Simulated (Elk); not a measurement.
# Magnetic state of NiCl2 from several starts, part 2 of 2

Wanted: the moments of NiCl2 and the energy of each order that was tried.

Elk 11.2.3 (patched build); PBE with U = 6.00 eV on Ni d; all-electron APW+lo, Dirac cores, scalar-relativistic bands.

So far. Step 2 (Start 1: ferro +): After 26 cycles the largest moment stands at 1.75 μB.

The database entry behind the starting cell differs from later determinations by our own check (an axis about 1.8 % long against later determinations), so it need not match the best structure at ambient conditions.

## (3) Order 2, typed as antiferro q=(0,1/2,1/2) +-

An opposed order shows whether the pairs that it reverses prefer unlike signs.

The cell is doubled to 6 atoms to hold this order. Its mesh is chosen so that both cells sample the same points.

Input file elk.in:

```
tasks
  0

xctype
  20

rgkmax
  7.0

nempty
  8

swidth
  0.001837

reducebf
  0.6

epsengy
  1e-05

maxscl
  100

lmaxi
  3

lmaxo
  10

lmaxapw
  10

spinpol
  .true.

sppath
  './'

avec
  3.34764982977 1.93276653043 10.91946745673
  -6.69529965955 3.86553306086 21.83893491347
  -3.34764982977 -1.93276653024 21.83893491347

atoms
  2
  'Ni.in'
  2
  0.0000000000 0.0000000000 0.0000000000   0.000000 0.000000 -0.200000
  0.0000000000 0.5000000000 0.0000000000   0.000000 0.000000 0.200000
  'Cl.in'
  4
  0.2500000000 0.0000000000 0.2500000000   0.000000 0.000000 0.000000
  0.2500000000 0.5000000000 0.2500000000   0.000000 0.000000 0.000000
  0.7500000000 0.0000000000 0.7500000000   0.000000 0.000000 0.000000
  0.7500000000 0.5000000000 0.7500000000   0.000000 0.000000 0.000000

ngridk
  8 4 8

dft+u
  1 1
  1 2 0.220496 0.000000
```

Started as:

```
$ OMP_NUM_THREADS=4 elk
```

Numbers of over 12 decimals in the logs are rounded to 6 here.

Log:

```text
Warning(init1): few empty states an atom for a second variation :    8.000000000
 they are its basis, with spin, DFT+U, afieldc (12 by default), in Hartree-Fock and RDMFT; 30 and more for pressures
Warning(gndstate): core states of species 1 leak from the muffin-tin :   0.2609043303E-03

--- INFO.OUT ---
┌─────────────────────────┐
│ Elk code version 11.2.3 │
└─────────────────────────┘

All units are atomic (Hartree, Bohr, etc.)

┌─────────────────────────────────────────────────┐
│ Ground-state run starting from atomic densities │
└─────────────────────────────────────────────────┘

Lattice vectors :
   3.347649830       1.932766530       10.91946746
  -6.695299660       3.865533061       21.83893491
  -3.347649830      -1.932766530       21.83893491

Species : 1 (Ni)
 parameters loaded from : Ni.in
 name : nickel
 nuclear charge    :   -28.00000000
 electronic charge :    28.00000000
 atomic mass :    106991.5231
 muffin-tin radius :    2.400000000
 number of radial points in muffin-tin :    993
 inner part over the whole radius :   0.9944305101E-02
 number on inner part of muffin-tin    :    701
 approximate nuclear radius :   0.7325707712E-04
 number of mesh points to nuclear radius :    335
 atomic positions (lattice), magnetic fields (Cartesian) :
  1 :   0.00000000  0.00000000  0.00000000    0.00000000  0.00000000 -0.20000000
  2 :   0.00000000  0.50000000  0.00000000    0.00000000  0.00000000  0.20000000

Species : 2 (Cl)
 parameters loaded from : Cl.in
 name : chlorine
 nuclear charge    :   -17.00000000
 electronic charge :    17.00000000
 atomic mass :    64626.86550
 muffin-tin radius :    2.200000000
 number of radial points in muffin-tin :    793
 inner part over the whole radius :   0.9992010025E-02
 number on inner part of muffin-tin    :    555
 approximate nuclear radius :   0.6305718926E-04
 number of mesh points to nuclear radius :    253
 atomic positions (lattice), magnetic fields (Cartesian) :
  1 :   0.25000000  0.00000000  0.25000000    0.00000000  0.00000000  0.00000000
  2 :   0.25000000  0.50000000  0.25000000    0.00000000  0.00000000  0.00000000
  3 :  -0.25000000  0.00000000 -0.25000000    0.00000000  0.00000000  0.00000000
  4 :  -0.25000000  0.50000000 -0.25000000    0.00000000  0.00000000  0.00000000

Total number of atoms per unit cell :    6
Total muffin-tin volume :    294.2206240
 ratio of muffin-tin to unit cell volume :   0.3470331703

Spin treatment :
 spin-polarised
 global magnetic field (Cartesian) :    0.000000000       0.000000000       0.000000000
 collinear magnetisation in z-direction

Number of Bravais lattice symmetries :    4
Number of crystal symmetries         :    8
Crystal has inversion symmetry
Real symmetric eigensolver will be used

k-point grid :      8     4     8
k-point offset :    0.000000000       0.000000000       0.000000000
k-point set is reduced with full crystal symmetry group
Total number of k-points :       86

Muffin-tin radius times maximum |G+k| :    7.000000000
 using average radius
Maximum |G+k| for APW functions       :    3.088235294
Maximum (1/2)|G+k|²                   :    4.768598616
Maximum |G| for potential and density :    12.00000000
Constant for pseudocharge density :    7
 order of it for each species :   14  14
 order of it for pair densities of each species (exact exchange by exxq0 0: 18) :   11   9
Radial integration step length :    1

G-vector grid sizes :     45    90    90
Number of G-vectors :    24791

Maximum angular momentum used for
 APW functions            :   10
 outer part of muffin-tin :   10
 inner part of muffin-tin :    3

Number of empty states         :     48
Total number of valence states :    158
Total number of core states    :     64

Third-order local-orbitals added for an l without core states : T
Total number of local-orbitals :     64

Exchange-correlation functional :     20     0     0
 Perdew-Burke-Ernzerhof, Phys. Rev. Lett. 77, 3865 (1996)
 gradient requirement :    1
 generalised gradient approximation (GGA)

DFT+U calculation
 fully localised limit (FLL)
 see Phys. Rev. B 52, R5467 (1995)
 species : 1 (Ni), l = 2, U =   0.22049600, J =   0.00000000

Smearing type :    3
 Fermi-Dirac
Smearing width :   0.1837000000E-02
Effective electronic temperature (K) :    580.0787206

Mixing type :    3
 Broyden mixing, J. Phys. A: Math. Gen. 17, L317 (1984)

Kohn-Sham potential initialised from atomic data

┌──────────────────────────────┐
│ Self-consistent loop started │
└──────────────────────────────┘

┌─────────────────┐
│ Loop number : 1 │
└─────────────────┘

Energies :
 Fermi                       :    -0.40795103282601E-01
 sum of occupied eigenvalues :     -2818.4416434384
 electron kinetic            :      4947.7630782907
 core electron kinetic       :      4553.0073135866
 Coulomb                     :     -9596.4995386080
 Coulomb potential           :     -7434.4101567679
 nuclear-nuclear             :     -652.06583650307
 electron-nuclear            :     -10471.098612988
 Hartree                     :      1526.6649108826
 Madelung                    :     -5879.2944602240
 xc potential                :     -331.60762423577
 xc effective B-field        :    -0.156732
 external B-field            :      0.000000
 exchange                    :     -234.80145903272
 correlation                 :     -5.315453
 DFT+U                       :      1.665434
 electron entropic           :    -0.90221205414199E-04
 total energy                :     -4887.1880287760
 (external B-field energy excluded from total)

Density of states at Fermi energy :    3.846098565
 (states/Hartree/unit cell)

Estimated indirect band gap :   0.1487564620E-01
 from k-point 86 to k-point 38
Estimated direct band gap   :   0.1505238609E-01
 at k-point 86

Charges :
 core                        :    64.00000000
 valence                     :    60.00000000
 interstitial                :    7.897730929
 muffin-tins (core leakage)
  species : 1 (Ni)
   atom 1                    :    26.90149934     (  0.2568656883E-03)
   atom 2                    :    26.90149934     (  0.2568656883E-03)
  species : 2 (Cl)
   atom 1                    :    15.57481760     (  0.1486624251E-04)
   atom 2                    :    15.57481760     (  0.1486624251E-04)
   atom 3                    :    15.57481760     (  0.1486624251E-04)
   atom 4                    :    15.57481760     (  0.1486624251E-04)
 total in muffin-tins        :    116.1022691
 total calculated charge     :    123.9994266
 total charge                :    124.0000000
 error                       :   0.5733511847E-03

Moments :
 interstitial                :  -0.8869624657E-17
 muffin-tins
  species : 1 (Ni)
   atom 1                    :    1.528019441
   atom 2                    :   -1.528019441
  species : 2 (Cl)
   atom 1                    :  -0.6777898438E-01
   atom 2                    :   0.6777898438E-01
   atom 3                    :  -0.6777898438E-01
   atom 4                    :   0.6777898438E-01
 total in muffin-tins        :    0.000000000
 total moment                :  -0.8869624657E-17

[... earlier loops left out ...]

┌──────────────────┐
│ Loop number : 27 │
└──────────────────┘

Energies :
 Fermi                       :     0.68653028841578E-01
 sum of occupied eigenvalues :     -2804.8367094744
 electron kinetic            :      4943.7956490295
 core electron kinetic       :      4552.2517591581
 Coulomb                     :     -9593.2415101147
 Coulomb potential           :     -7437.6734547327
 nuclear-nuclear             :     -652.06583650307
 electron-nuclear            :     -10461.101396075
 Hartree                     :      1519.9257224631
 Madelung                    :     -5874.4047827484
 xc potential                :     -310.74029984676
 xc effective B-field        :    -0.218604
 external B-field            :      0.000000
 exchange                    :     -234.58517703710
 correlation                 :     -5.305337
 DFT+U                       :      1.681393
 electron entropic           :    -0.44617006871536E-11
 total energy                :     -4887.6549821554
 (external B-field energy excluded from total)

Density of states at Fermi energy :   0.5449872470E-07
 (states/Hartree/unit cell)

Estimated indirect band gap :   0.1191870318
 from k-point 76 to k-point 38
Estimated direct band gap   :   0.1220747065
 at k-point 38

Charges :
 core                        :    64.00000000
 valence                     :    60.00000000
 interstitial                :    7.905977933
 muffin-tins (core leakage)
  species : 1 (Ni)
   atom 1                    :    26.72933331     (  0.2609043303E-03)
   atom 2                    :    26.72933331     (  0.2609043303E-03)
  species : 2 (Cl)
   atom 1                    :    15.65883886     (  0.1501671807E-04)
   atom 2                    :    15.65883886     (  0.1501671807E-04)
   atom 3                    :    15.65883886     (  0.1501671807E-04)
   atom 4                    :    15.65883886     (  0.1501671807E-04)
 total in muffin-tins        :    116.0940221
 total calculated charge     :    123.9994180
 total charge                :    124.0000000
 error                       :   0.5819539335E-03

Moments :
 interstitial                :   0.2156396505E-17
 muffin-tins
  species : 1 (Ni)
   atom 1                    :    1.752122966
   atom 2                    :   -1.752122966
  species : 2 (Cl)
   atom 1                    :  -0.3503963647E-01
   atom 2                    :   0.3503963647E-01
   atom 3                    :  -0.3503963647E-01
   atom 4                    :   0.3503963647E-01
 total in muffin-tins        :    0.000000000
 total moment                :   0.2156396505E-17

┌──────────────────────────────┐
│ Self-consistent loop stopped │
└──────────────────────────────┘

Warning : core states of species 1 leak from the muffin-tin :   0.2609043303E-03

Wrote STATE.OUT
```

Wall time 47 min (4 threads of Arm Neoverse V1, shared host); peak memory 0.86 GiB; 3 h of CPU time.

Spin moment in the muffin-tin sphere by atom:

```csv
atom,spin moment in the muffin-tin sphere (μB)
Ni1,1.75
Ni2,-1.75
Cl3,-0.04
Cl4,0.04
Cl5,-0.04
Cl6,0.04
```

Numbers from this step:

- density of states at the Fermi level: 2.00e-9 states/eV/cell
- moment between the spheres: 0 μB
- magnetization: 0 μB
- final state: antiferromagnetic

It lies 5.37 meV a seeded atom over the first start, and its largest moment is 1.75 μB against 1.75 μB.

## (4) Start 3: no spin polarisation

A run without seeds gives the energy of the state without moments.

Input file elk.in:

```
tasks
  0

xctype
  20

rgkmax
  7.0

nempty
  8

swidth
  0.001837

epsengy
  1e-05

maxscl
  100

lmaxi
  3

lmaxo
  10

lmaxapw
  10

sppath
  './'

avec
  3.34764982977 1.93276653043 10.91946745673
  -3.34764982977 1.93276653043 10.91946745673
  0.00000000000 -3.86553306067 10.91946745673

atoms
  2
  'Ni.in'
  1
  0.0000000000 0.0000000000 0.0000000000   0.000000 0.000000 0.000000
  'Cl.in'
  2
  0.2500000000 0.2500000000 0.2500000000   0.000000 0.000000 0.000000
  0.7500000000 0.7500000000 0.7500000000   0.000000 0.000000 0.000000

ngridk
  8 8 8

dft+u
  1 1
  1 2 0.220496 0.000000
```

Started as:

```
$ OMP_NUM_THREADS=4 elk
```

Log:

```text
Warning(init1): few empty states an atom for a second variation :    8.000000000
 they are its basis, with spin, DFT+U, afieldc (12 by default), in Hartree-Fock and RDMFT; 30 and more for pressures
Warning(gndstate): core states of species 1 leak from the muffin-tin :   0.2780717752E-03

--- INFO.OUT ---
┌─────────────────────────┐
│ Elk code version 11.2.3 │
└─────────────────────────┘

All units are atomic (Hartree, Bohr, etc.)

┌─────────────────────────────────────────────────┐
│ Ground-state run starting from atomic densities │
[...]
species : 1 (Ni)
   atom 1                    :    26.93430875     (  0.2780717752E-03)
  species : 2 (Cl)
   atom 1                    :    15.59011689     (  0.1485956946E-04)
   atom 2                    :    15.59011689     (  0.1485956946E-04)
 total in muffin-tins        :    58.11454253
 total calculated charge     :    61.99969304
 total charge                :    62.00000000
 error                       :   0.3069579309E-03

┌──────────────────────────────┐
│ Self-consistent loop stopped │
└──────────────────────────────┘

Warning : core states of species 1 leak from the muffin-tin :   0.2780717752E-03

Wrote STATE.OUT

[key lines of the parts left out:]
total energy                :     -2443.7300264069
```

Elapsed: 2.1 min, on 4 threads; peak memory 0.33 GiB.

This step gave:

- density of states at the Fermi level: 9.998 states/eV/cell
- final state: non-magnetic (no spin polarisation)

It lies 2658 meV a seeded atom over the first start.

## (5) Ranking

These are free energies at a smearing of 0.05 eV, so its entropy term is in the differences. They are divided by the number of seeded atoms, so that cells of unlike size compare. Wavevectors q in the names are fractions of the reciprocal vectors of the first run's cell.

Orders:

```csv
start,final state,typed order kept,energy over the lowest (meV a seeded atom),largest sphere moment (μB),net moment (μB a primitive cell),DOS at the Fermi level (states/eV a primitive cell),mesh matched,CPU time (s)
ferro +,ferromagnetic,yes,0,1.747,2,0,yes,1676
"antiferro q=(0,1/2,1/2) +-",antiferromagnetic,yes,5.365,1.752,0,0,yes,10670
no spin polarisation,non-magnetic,-,2658,0,0,9.998,yes,479.7
```

## (6) Results

| Quantity | Value |
| --- | --- |
| lowest state found | ferromagnetic (typed ferro +) |
| largest site moment | 1.75 μB |
| next state | antiferromagnetic, 5.37 meV a seeded atom higher |
| run without spin seeds, over the lowest | 2658 meV a seeded atom |

In words: The lowest state found is ferromagnetic, reached from the start ferro +, with moments up to 1.75 μB. The next state costs 5.4 meV a seeded atom. Under a U a spinless open shell is left with part-filled orbitals, which the U penalises, so its energy is no clean measure of what the moments gain. This is the lowest of 3 finished starts, no proof of the ground state.

[Logs and program files are shortened in this print: banners, set-up blocks, solver, clock and traceback lines can be left out without a mark of their own.]

[Logs are printed without paths, hosts, clocks, repeated set-up lines and the standing remarks that a program may print on its own settings, such as how far it seeks lower states.]

[Hosts, paths, dates, database ids (printed as entryN), source tags and the programs' standing remarks are cut or masked in the printed files.]

[Where a cell is said to come from a database of computed structures, the database is the Materials Project.]
